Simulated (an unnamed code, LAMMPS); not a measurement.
**An extra electron or hole in amorphous 84HfO2-16Y2O3 (mol %) (83 atoms)**

Does an extra electron or hole in amorphous 84HfO2-16Y2O3 (mol %) (83 atoms) stay spread out, or do the atoms trap it?

Main program and level: unnamed code; Kohn-Sham DFT, PBE, PAW (set soft_2), plane waves.

## (1) Set-up

The cell holds 83 atoms: 21 Hf, 8 Y and 54 O. Its edges and angles: a = 10.596 Å, b = 10.596 Å, c = 10.596 Å, α = 90.0°, β = 90.0°, γ = 90.0°. 83 atoms (21 Zr, 8 Er, 54 O) placed at random at 5.75 g/cm³, melted at 5000 K for 10 ps at fixed volume with the Morse and Coulomb pair potential with partial charges (Pedone, Malavasi, Menziani, Cormack and Segre, J. Phys. Chem. B 110, 11780 (2006)). Quenched from 5000 K to 300 K at 50 K/ps and fixed volume, held 5 ps, then minimised at fixed cell. Then Zr was replaced by Hf, Er was replaced by Y (the potential has no terms for the new elements, so the cell is a start for a DFT relaxation).

Coordinates:

```
Hf Y O
1.0
    10.59580    0.00000    0.00000
     0.00000   10.59580    0.00000
     0.00000    0.00000   10.59580
Hf Y O
21 8 54
Cartesian
  1.8834 5.1646 0.1941
  0.2599 4.4252 7.7689
  4.9139 3.7873 4.3668
  8.9459 4.0279 10.4657
  7.4340 4.1425 7.3586
  10.0346 7.4110 1.7368
  9.4024 9.9658 6.2425
  8.7885 9.1786 9.3472
  1.4435 5.0461 4.0937
  1.8374 8.8587 4.1902
  9.4789 6.7136 5.0487
  4.9884 3.8751 0.9242
  7.1958 8.4951 3.2946
  6.4123 7.6484 6.3992
  9.9329 2.3313 4.8214
  2.0728 1.9561 2.6496
  2.3374 1.5227 5.9239
  1.8575 9.2478 0.4758
  6.7703 1.1714 8.9919
  4.4855 7.0543 2.4601
  4.0398 9.4418 7.7025
  6.8065 6.6667 10.0993
  9.2856 0.5087 1.5261
  4.0491 5.1800 7.4135
  6.2725 0.9857 5.1379
  2.2308 1.9217 9.3716
  8.0675 4.4465 2.7278
  5.4822 10.3437 0.9437
  1.4031 7.6618 7.6080
  2.1936 0.8375 0.8070
  5.2915 5.0951 2.7862
  7.2275 8.0508 8.3587
  4.0289 2.7950 2.5612
  1.7560 3.0289 7.3793
  0.5011 5.8366 6.1686
  7.6545 10.5231 10.5419
  0.4347 3.7119 9.8425
  9.8376 4.3434 4.1725
  3.8513 5.8496 0.8109
  8.7252 2.6558 1.3724
  1.7499 4.1839 2.1392
  6.8240 3.0282 3.9832
  6.2347 10.3149 3.0895
  8.0483 8.5216 5.3100
  9.0946 5.1324 8.6770
  2.8088 7.0726 3.6506
  10.0759 8.6701 7.8011
  5.2506 10.2854 9.2137
  8.8964 9.1132 2.3838
  5.6497 7.5545 4.3004
  9.3933 3.3887 6.6142
  2.5995 8.9088 6.1719
  8.7691 7.6106 0.0638
  2.3759 0.3279 4.0787
  3.6943 8.8839 1.4979
  0.0421 1.4941 2.9824
  1.1726 7.1424 0.4705
  8.3128 0.0565 7.9263
  9.7411 5.3551 1.2154
  5.6308 9.6742 6.3482
  4.5744 7.3766 7.4218
  10.4913 9.9206 10.4322
  6.4496 2.1776 7.1770
  7.9375 6.0702 6.2845
  0.9606 9.0130 2.3218
  0.2851 6.6520 3.4962
  8.2762 6.6786 3.3007
  1.4577 2.9063 4.5497
  0.3360 0.8375 6.0506
  8.0003 2.8379 9.1011
  5.6307 2.0178 0.0800
  6.9923 4.7136 0.6661
  6.1875 7.8434 1.5118
  3.2223 4.7843 5.1775
  5.7559 4.6420 6.0679
  8.5217 0.8006 5.0101
  0.0364 8.5713 5.2253
  3.2789 3.6303 10.2576
  1.8521 5.6603 8.5991
  3.0361 0.6830 7.6859
  2.5552 8.8992 9.1334
  5.9988 5.0865 8.6816
  4.2379 2.0419 5.2733
```

What the set-up can't give: The quench rate of 50 K/ps far exceeds what a furnace or splat quench reaches, so expect more defects and frozen-in strain than in a real sample. The network of bonds at the start is that of the classical potential that made the cell, and needn't be the one that DFT or experiment would give. The Brillouin zone is sampled at Γ only, in a cell whose shortest periodic width is 11 Å. The levels lack spin–orbit coupling, which is large for the heavy elements here.

## (2) Single point at the start

A single point comes first, to see the forces before anything moves.

input.yaml reads:

```yaml
crystal:
  lattice:
    - [10.5958, 0.0, 0.0]
    - [0.0, 10.5958, 0.0]
    - [0.0, 0.0, 10.5958]
  atoms:
    - { symbol: Hf, position: [0.17775, 0.48742, 0.01832] }
    - { symbol: Hf, position: [0.02453, 0.41764, 0.73321] }
    - { symbol: Hf, position: [0.46376, 0.35743, 0.41213] }
    - { symbol: Hf, position: [0.84429, 0.38014, 0.98772] }
    - { symbol: Hf, position: [0.7016, 0.39096, 0.69448] }
    - { symbol: Hf, position: [0.94704, 0.69943, 0.16391] }
    - { symbol: Hf, position: [0.88737, 0.94054, 0.58915] }
    - { symbol: Hf, position: [0.82943, 0.86625, 0.88216] }
    - { symbol: Hf, position: [0.13623, 0.47624, 0.38635] }
    - { symbol: Hf, position: [0.17341, 0.83606, 0.39546] }
    - { symbol: Hf, position: [0.89459, 0.63361, 0.47648] }
    - { symbol: Hf, position: [0.47079, 0.36572, 0.08722] }
    - { symbol: Hf, position: [0.67912, 0.80174, 0.31093] }
    - { symbol: Hf, position: [0.60517, 0.72183, 0.60394] }
    - { symbol: Hf, position: [0.93744, 0.22002, 0.45503] }
    - { symbol: Hf, position: [0.19562, 0.18461, 0.25006] }
    - { symbol: Hf, position: [0.2206, 0.14371, 0.55908] }
    - { symbol: Hf, position: [0.17531, 0.87278, 0.0449] }
    - { symbol: Hf, position: [0.63896, 0.11055, 0.84863] }
    - { symbol: Hf, position: [0.42333, 0.66576, 0.23218] }
    - { symbol: Hf, position: [0.38126, 0.89109, 0.72694] }
    - { symbol: "Y", position: [0.64238, 0.62918, 0.95314] }
    - { symbol: "Y", position: [0.87635, 0.04801, 0.14403] }
    - { symbol: "Y", position: [0.38214, 0.48887, 0.69966] }
    - { symbol: "Y", position: [0.59198, 0.09303, 0.4849] }
    - { symbol: "Y", position: [0.21054, 0.18136, 0.88446] }
    - { symbol: "Y", position: [0.76139, 0.41965, 0.25744] }
    - { symbol: "Y", position: [0.51739, 0.97621, 0.08906] }
    - { symbol: "Y", position: [0.13242, 0.7231, 0.71802] }
    - { symbol: O, position: [0.20703, 0.07904, 0.07616] }
    - { symbol: O, position: [0.4994, 0.48086, 0.26295] }
    - { symbol: O, position: [0.68211, 0.75981, 0.78887] }
    - { symbol: O, position: [0.38024, 0.26378, 0.24172] }
    - { symbol: O, position: [0.16573, 0.28586, 0.69644] }
    - { symbol: O, position: [0.04729, 0.55084, 0.58217] }
    - { symbol: O, position: [0.72241, 0.99314, 0.99491] }
    - { symbol: O, position: [0.04103, 0.35032, 0.92891] }
    - { symbol: O, position: [0.92844, 0.40992, 0.39379] }
    - { symbol: O, position: [0.36347, 0.55207, 0.07653] }
    - { symbol: O, position: [0.82346, 0.25065, 0.12952] }
    - { symbol: O, position: [0.16515, 0.39486, 0.20189] }
    - { symbol: O, position: [0.64403, 0.28579, 0.37592] }
    - { symbol: O, position: [0.58841, 0.97349, 0.29158] }
    - { symbol: O, position: [0.75957, 0.80424, 0.50114] }
    - { symbol: O, position: [0.85832, 0.48438, 0.81891] }
    - { symbol: O, position: [0.26509, 0.66749, 0.34453] }
    - { symbol: O, position: [0.95093, 0.81826, 0.73624] }
    - { symbol: O, position: [0.49554, 0.97071, 0.86956] }
    - { symbol: O, position: [0.83962, 0.86008, 0.22498] }
    - { symbol: O, position: [0.5332, 0.71297, 0.40586] }
    - { symbol: O, position: [0.88651, 0.31982, 0.62423] }
    - { symbol: O, position: [0.24533, 0.84079, 0.58249] }
    - { symbol: O, position: [0.8276, 0.71827, 0.00602] }
    - { symbol: O, position: [0.22423, 0.03095, 0.38494] }
    - { symbol: O, position: [0.34866, 0.83844, 0.14137] }
    - { symbol: O, position: [0.00397, 0.14101, 0.28147] }
    - { symbol: O, position: [0.11067, 0.67408, 0.0444] }
    - { symbol: O, position: [0.78454, 0.00533, 0.74806] }
    - { symbol: O, position: [0.91934, 0.5054, 0.11471] }
    - { symbol: O, position: [0.53142, 0.91302, 0.59912] }
    - { symbol: O, position: [0.43172, 0.69618, 0.70045] }
    - { symbol: O, position: [0.99014, 0.93628, 0.98456] }
    - { symbol: O, position: [0.60869, 0.20552, 0.67734] }
    - { symbol: O, position: [0.74912, 0.57289, 0.59311] }
    - { symbol: O, position: [0.09066, 0.85062, 0.21912] }
    - { symbol: O, position: [0.02691, 0.6278, 0.32996] }
    - { symbol: O, position: [0.78108, 0.63031, 0.31151] }
    - { symbol: O, position: [0.13757, 0.27429, 0.42939] }
    - { symbol: O, position: [0.03171, 0.07904, 0.57104] }
    - { symbol: O, position: [0.75504, 0.26783, 0.85893] }
    - { symbol: O, position: [0.53141, 0.19043, 0.00755] }
    - { symbol: O, position: [0.65991, 0.44486, 0.06286] }
    - { symbol: O, position: [0.58396, 0.74024, 0.14268] }
    - { symbol: O, position: [0.30411, 0.45153, 0.48864] }
    - { symbol: O, position: [0.54322, 0.4381, 0.57267] }
    - { symbol: O, position: [0.80425, 0.07556, 0.47284] }
    - { symbol: O, position: [0.00344, 0.80893, 0.49315] }
    - { symbol: O, position: [0.30945, 0.34262, 0.96808] }
    - { symbol: O, position: [0.1748, 0.5342, 0.81156] }
    - { symbol: O, position: [0.28654, 0.06446, 0.72537] }
    - { symbol: O, position: [0.24115, 0.83988, 0.86198] }
    - { symbol: O, position: [0.56615, 0.48005, 0.81934] }
    - { symbol: O, position: [0.39996, 0.19271, 0.49768] }
kpoints:
  mp_grid: { grid: [1, 1, 1] }
hamiltonian:
  xc: pbe
scf:
  occupations: { method: fermi_dirac, width: 0.05 }
output:
  forces: true
```

Command:

```bash
> dft run input.yaml --threads 4 --pin off --max-ram 8192MiB --backend cpu --events-out ev --progress --plain --runs-dir out
```

Numbers of over 12 decimals in the logs are rounded to 6 here.

The log of the run:

```text
Engine: dft, x86_64-unknown-linux-gnu
Pseudopotentials: kind: paw
Pseudopotential: Hf, paw, valence charge 26, recommended cutoff 420 eV (normal), Hf.paw
Pseudopotential: Y, paw, valence charge 11, recommended cutoff 420 eV (normal), Y.paw
Pseudopotential: O, paw, valence charge 6, recommended cutoff 420 eV (normal), O.paw
[... 5 lines on functional and potentials left out ...]
Crystal: 83 atoms, lattice volume = 1189.601 Å³
Basis set: ecut = 420 eV, 23127 PW (Γ), exchange–correlation on 144×144×144 points (8 copies of the dense FFT grid, shifted against one another)
Bands: 562, of which v1, the nominal top of the filled ones, is band 479 counted from 1 (478 counted from 0)
Symmetry: 1 space group operations
Space group: P1 (ITA 1), of the structure as read, at distance tolerance 1.1e-4 Å
k-points: 1
[... 7 lines on functional and potentials left out ...]
Initial density: superposition of atomic densities (neutral atoms: chi_scale 0, normalization atom), corrected by the library's trained network
Initial wavefunctions: pseudopotential atomic-orbital guess
Functional: x = pbe(κ = 0.804, μ = 0.219515), c = pbe(β = 0.066725)
SCF iter   1: F=—  HF=-391720.790555 eV  |F-HF|=—  |Δ(HF+E_count)|=         —  Δρ=3.41e-3  dr2=1.43e-1  ethr=1.77e-3  ⟨swp⟩=4.0  Hψ=1773  notcnv=0  defer=31
preconditioner: auto → Resta (q_TF=auto, 2.632 Å⁻¹)  ε∞=4.7  [insulator: Δε(μ)=3.444 eV  Ē_g=16.755 eV  σ=0.050 eV  W_gap=1.00  n_scr=364 (ndim 8)  ℏωp=32.3 eV  f_vac=0.118  D(μ)=0.00/eV (n_scr^D=0)  ε∞_Penn≈4.7]
SCF iter   2: F=—  HF=-391720.785767 eV  |F-HF|=—  |Δ(HF+E_count)|=   4.79e-3  Δρ=1.73e-3  dr2=2.86e-2  ethr=1.49e-5  ⟨swp⟩=2.0  Hψ=1010  notcnv=0  defer=31
SCF iter   3: F=—  HF=-391720.787989 eV  |F-HF|=—  |Δ(HF+E_count)|=   2.22e-3  Δρ=7.64e-4  dr2=9.18e-3  ethr=2.99e-6  ⟨swp⟩=2.0  Hψ=802  notcnv=0  defer=24
automatic band count: iteration 3 solves 555 bands in place of 562: the levels show a gap, and the empty bands left out lie too high to hold charge; the band table lists the bands solved (type scf.n_extra_bands for more)
SCF iter   4: F=—  HF=-391720.789278 eV  |F-HF|=—  |Δ(HF+E_count)|=   1.29e-3  Δρ=2.06e-4  dr2=7.44e-4  ethr=9.58e-7  ⟨swp⟩=2.0  Hψ=869  notcnv=0  defer=24
SCF iter   5: F=—  HF=-391720.789599 eV  |F-HF|=—  |Δ(HF+E_count)|=   3.21e-4  Δρ=1.32e-4  dr2=2.42e-4  ethr=7.77e-8  ⟨swp⟩=2.0  Hψ=964  notcnv=0  defer=24
SCF iter   6: F=—  HF=-391720.789721 eV  |F-HF|=—  |Δ(HF+E_count)|=   1.22e-4  Δρ=4.39e-5  dr2=3.14e-5  ethr=2.53e-8  ⟨swp⟩=2.0  Hψ=964  notcnv=0  defer=24
SCF iter   7: F=—  HF=-391720.792140 eV  |F-HF|=—  |Δ(HF+E_count)|=   2.42e-3  Δρ=2.99e-5  dr2=1.24e-5  ethr=3.28e-9  ⟨swp⟩=2.0  Hψ=1024  notcnv=0  defer=70
SCF iter   8: F=—  HF=-391720.792146 eV  |F-HF|=—  |Δ(HF+E_count)|=   5.86e-6  Δρ=1.46e-5  dr2=2.77e-6  ethr=1.29e-9  ⟨swp⟩=2.0  Hψ=962  notcnv=0  defer=70
SCF iter   9: F=—  HF=-391720.792147 eV  |F-HF|=—  |Δ(HF+E_count)|=   1.78e-6  Δρ=4.14e-6  dr2=2.93e-7  ethr=2.90e-10  ⟨swp⟩=2.0  Hψ=872  notcnv=0  defer=70
SCF iter  10: F=—  HF=-391720.792148 eV  |F-HF|=—  |Δ(HF+E_count)|=   3.56e-7  Δρ=3.93e-6  dr2=1.71e-7  ethr=1.04e-11  ⟨swp⟩=4.0  Hψ=1826  notcnv=0
SCF iter  11: F=-391720.792148 eV  HF=-391720.792148 eV  |F-HF|=1.40e-9  |Δ(HF+E_count)|=   1.22e-9  Δρ=1.38e-6  dr2=2.33e-8  ethr=1.04e-11  ⟨swp⟩=4.0  Hψ=1809  notcnv=0
SCF 1 converged in 11 iterations: F = -391720.792148 eV  dr2 = 2.33e-8
  greatest PAW one-centre occupation: 0.999 electrons in one spin orbital (limit 2), on the Hf atom at site 20 (counted from 0), in its partial waves of l = 0
SCF converged after 11 iterations
Free energy (F): -391720.792148 eV
Harris-Foulkes:  -391720.792148 eV  (|F-HF|=1.40e-9)
Internal energy: -391720.792148 eV  (E = F + TS)
E sigma→0 (E₀):  -391720.792148 eV
Fermi energy:    11.936229 eV
--- Per-component energies (eV) ---
  E_band       = -3823.507146
  E_kinetic    = 20621.168611
  E_local      = -172921.245722  (includes V_loc(G=0)·N_el)
  E_nonlocal   = -23132.346996
  E_hartree    = 78114.644491
  E_xc         = -11647.483022
  E_vxc        = -12232.759864  (∫ρ·V_xc dr)
  E_paw        = -176584.333699  (= ΣΔE_a)
  E_vpaw       = 27612.245729  (= ΣTr[D̂ρ^β])
  E_aug_tail   = 0.132262  (compensation charges beyond the density's cutoff)
  E_ewald      = -106171.328073
  E_smearing   = -0.000000  (= −TS)
  E_closure    = 0.000000  (closes the sum)
  Σ components = -391720.792148   (vs F -391720.792148, Δ=0.00e0)
--- Forces (eV/Å), atoms counted from 1 ---
  atom   1  Hf    -0.28172598     0.33855125     0.79353735
  atom   2  Hf    -0.96159431    -0.41364667    -0.09548403
  atom   3  Hf     0.16014280     0.64325379     0.16679738
  atom   4  Hf     0.71118511    -0.99680758    -0.02739763
  atom   5  Hf    -0.34188723    -0.36666045     0.63328417
  atom   6  Hf    -0.20062252    -0.24572496    -0.44714359
  atom   7  Hf     0.22768350     0.87920967     0.37055614
  atom   8  Hf     0.56016378    -0.42897560    -0.24666553
  atom   9  Hf     0.57552411    -0.31869270    -0.64380478
  atom  10  Hf    -0.29257341    -0.35419793    -0.22977478
  atom  11  Hf    -1.07308220     0.24913671     0.16485345
  atom  12  Hf    -0.62436440    -0.84002498     0.37667489
  atom  13  Hf    -0.51256474     0.50214518    -0.45294442
  atom  14  Hf    -0.12705553     0.07119476     0.38772891
[...]
atom  82  O     -0.07443246    -0.08292835    -0.51145971
  atom  83  O     -0.03274433    -0.00757628    -0.08490315
  max |Σ_I F_I| component: 5.46e-5 eV/Å
```

Elapsed: 19 s, on 4 threads of Intel Xeon Platinum 8488C (Sapphire Rapids), shared host; peak memory 2.1 GiB; 49 s of CPU time.

The r.m.s. force at the start is 0.36 eV/Å.

## (3) Relaxation

The atoms are relaxed in the fixed cell, aiming at the force tolerance of the input.

input.yaml reads:

```yaml
crystal:
  lattice:
    - [10.5958, 0.0, 0.0]
    - [0.0, 10.5958, 0.0]
    - [0.0, 0.0, 10.5958]
  atoms:
    [... the 83 atom lines of step 2 ...]
kpoints:
  mp_grid: { grid: [1, 1, 1] }
hamiltonian:
  xc: pbe
scf:
  occupations: { method: fermi_dirac, width: 0.05 }
output:
  forces: true
relax:
  f_tol: 0.05
  max_steps: 120
```

The log of the run:

```text
[...]
Crystal: 83 atoms, lattice volume = 1189.601 Å³
Basis set: ecut = 420 eV, 23127 PW (Γ), exchange–correlation on 144×144×144 points (8 copies of the dense FFT grid, shifted against one another)
Bands: 575, of which v1, the nominal top of the filled ones, is band 479 counted from 1 (478 counted from 0)
Symmetry: 1 space group operations
[...]
k-points: 1
[...]
SCF iter   1: F=—  HF=-391720.789868 eV  |F-HF|=—  |Δ(HF+E_count)|=         —  Δρ=3.41e-3  dr2=1.43e-1  ethr=1.77e-3  ⟨swp⟩=4.0  Hψ=1820  notcnv=0  defer=43
[...]
SCF iter   6: F=-391720.792135 eV  HF=-391720.792100 eV  |F-HF|=3.50e-5  |Δ(HF+E_count)|=   7.51e-5  Δρ=4.31e-5  dr2=3.03e-5  ethr=6.52e-9  ⟨swp⟩=2.0  Hψ=2022  notcnv=0
SCF 1 converged in 6 iterations: F = -391720.792135 eV  dr2 = 3.03e-5
[...]
relax step   1: F+E_penalty+E_count = -391720.79213477 eV  Δ(F+E_penalty+E_count) = +0.000e0 eV  max|allowed force component| = 1.236e0 eV/Å  Δτ_max = 0.0000 Å  (6 SCF iters, dr2 threshold 6.25e-5 eV, accepted)
[...]
relax step   2: F+E_penalty+E_count = -391721.37141434 eV  Δ(F+E_penalty+E_count) = -5.793e-1 eV  max|allowed force component| = 1.505e0 eV/Å  Δτ_max = 0.1887 Å  (7 SCF iters, dr2 threshold 9.55e-5 eV, accepted)
[...]
relax step   3: F+E_penalty+E_count = -391721.92165483 eV  Δ(F+E_penalty+E_count) = -5.502e-1 eV  max|allowed force component| = 5.004e-1 eV/Å  Δτ_max = 0.0692 Å  (6 SCF iters, dr2 threshold 1.00e-4 eV, accepted)
relax step   4: F+E_penalty+E_count = -391722.36404608 eV  Δ(F+E_penalty+E_count) = -4.424e-1 eV  max|allowed force component| = 2.759e-1 eV/Å  Δτ_max = 0.2000 Å  (7 SCF iters, dr2 threshold 2.77e-5 eV, accepted)
relax step   5: F+E_penalty+E_count = -391722.50238962 eV  Δ(F+E_penalty+E_count) = -1.383e-1 eV  max|allowed force component| = 1.946e-1 eV/Å  Δτ_max = 0.2000 Å  (8 SCF iters, dr2 threshold 8.42e-6 eV, accepted)
relax step   6: F+E_penalty+E_count = -391722.58467845 eV  Δ(F+E_penalty+E_count) = -8.229e-2 eV  max|allowed force component| = 2.150e-1 eV/Å  Δτ_max = 0.2000 Å  (7 SCF iters, dr2 threshold 1.15e-5 eV, accepted)
relax step   7: F+E_penalty+E_count = -391722.59470492 eV  Δ(F+E_penalty+E_count) = -1.003e-2 eV  max|allowed force component| = 4.453e-1 eV/Å  Δτ_max = 0.1951 Å  (7 SCF iters, dr2 threshold 2.30e-5 eV, accepted)
relax step   8: F+E_penalty+E_count = -391722.69670542 eV  Δ(F+E_penalty+E_count) = -1.020e-1 eV  max|allowed force component| = 1.370e-1 eV/Å  Δτ_max = 0.2000 Å  (6 SCF iters, dr2 threshold 1.00e-4 eV, accepted)
relax step   9: F+E_penalty+E_count = -391722.80826654 eV  Δ(F+E_penalty+E_count) = -1.116e-1 eV  max|allowed force component| = 2.055e-1 eV/Å  Δτ_max = 0.2000 Å  (10 SCF iters, accepted)
relax step  10: F+E_penalty+E_count = -391722.86990408 eV  Δ(F+E_penalty+E_count) = -6.164e-2 eV  max|allowed force component| = 4.123e-1 eV/Å  Δτ_max = 0.1967 Å  (8 SCF iters, dr2 threshold 4.00e-6 eV, accepted)
relax step  11: F+E_penalty+E_count = -391722.93494439 eV  Δ(F+E_penalty+E_count) = -6.504e-2 eV  max|allowed force component| = 3.834e-1 eV/Å  Δτ_max = 0.1487 Å  (6 SCF iters, dr2 threshold 1.00e-4 eV, accepted)
relax step  12: F+E_penalty+E_count = -391723.09898963 eV  Δ(F+E_penalty+E_count) = -1.640e-1 eV  max|allowed force component| = 1.334e-1 eV/Å  Δτ_max = 0.2000 Å  (6 SCF iters, dr2 threshold 1.00e-4 eV, accepted)
relax step  13: F+E_penalty+E_count = -391723.15900392 eV  Δ(F+E_penalty+E_count) = -6.001e-2 eV  max|allowed force component| = 1.230e-1 eV/Å  Δτ_max = 0.2000 Å  (11 SCF iters, accepted)
relax step  14: F+E_penalty+E_count = -391723.14621178 eV  Δ(F+E_penalty+E_count) = +1.279e-2 eV  max|allowed force component| = 4.354e-1 eV/Å  Δτ_max = 0.1422 Å  (9 SCF iters, rejected (line search))
relax step  15: F+E_penalty+E_count = -391723.17656334 eV  Δ(F+E_penalty+E_count) = -1.756e-2 eV  max|allowed force component| = 5.880e-2 eV/Å  Δτ_max = 0.0711 Å  (9 SCF iters, accepted)
[...]
relax step  16: F+E_penalty+E_count = -391723.17839738 eV  Δ(F+E_penalty+E_count) = -1.834e-3 eV  max|allowed force component| = 3.922e-2 eV/Å  Δτ_max = 0.0907 Å  (9 SCF iters, accepted)
SCF converged after 9 iterations
Free energy (F): -391723.178397 eV
[...]
Internal energy: -391723.178397 eV  (E = F + TS)
E sigma→0 (E₀):  -391723.178397 eV
Fermi energy:    11.904453 eV
[...]
--- Forces (eV/Å), atoms counted from 1 ---
  atom   1  Hf     0.01144092    -0.00659118    -0.00562666
  atom   2  Hf     0.01444873     0.00833210     0.00501287
  atom   3  Hf    -0.01148299     0.01253120    -0.00286520
  atom   4  Hf     0.00250770    -0.02006511     0.02903037
  atom   5  Hf     0.01105728     0.01595192    -0.00283339
  atom   6  Hf    -0.00829422     0.00099133     0.02003665
  atom   7  Hf     0.01694961    -0.00827039     0.00321671
  atom   8  Hf    -0.02260850    -0.01244555    -0.00553848
  atom   9  Hf     0.02716277     0.00601475     0.00111556
  atom  10  Hf    -0.00592684    -0.02105039    -0.02955252
  atom  11  Hf     0.00403627    -0.01510699     0.00934652
  atom  12  Hf    -0.00499085    -0.00839100    -0.00904134
  atom  13  Hf     0.00440204     0.01308876     0.00795321
  atom  14  Hf     0.01281045     0.00990620     0.00013987
[...]
atom  82  O      0.01881833     0.00352625    -0.00331146
  atom  83  O     -0.00407691    -0.00161069     0.00479343
  max |Σ_I F_I| component: 1.13e-4 eV/Å
--- Relaxed structure (16 steps of the walk, 15 accepted, 0 SCFs on fresh bases) ---
  F+E_penalty+E_count = -391723.17839738 eV   max|allowed force component| = 3.922e-2 eV/Å
  atoms:
    - { symbol: Hf, position: [0.186645, 0.500151, 0.015983] }
    - { symbol: Hf, position: [0.033202, 0.417170, 0.732771] }
    - { symbol: Hf, position: [0.447932, 0.348827, 0.413522] }
    - { symbol: Hf, position: [0.873350, 0.349085, 0.999730] }
[...]
- { symbol: O, position: [0.398564, 0.178373, 0.493185] }
```

Elapsed: 2.5 min, on 4 threads; peak memory 2.1 GiB.

The relaxation converged after 16 steps, 2.39 eV below its start, with a largest force component of 0.039 eV/Å.

(Part 1 of 4 ends here.)

[Logs are printed without paths, hosts, clocks, repeated set-up lines and the standing remarks that a program may print on its own settings, such as how far it seeks lower states.]

[Hosts, paths, dates, database ids (printed as entryN), source tags and the programs' standing remarks are cut or masked in the printed files.]
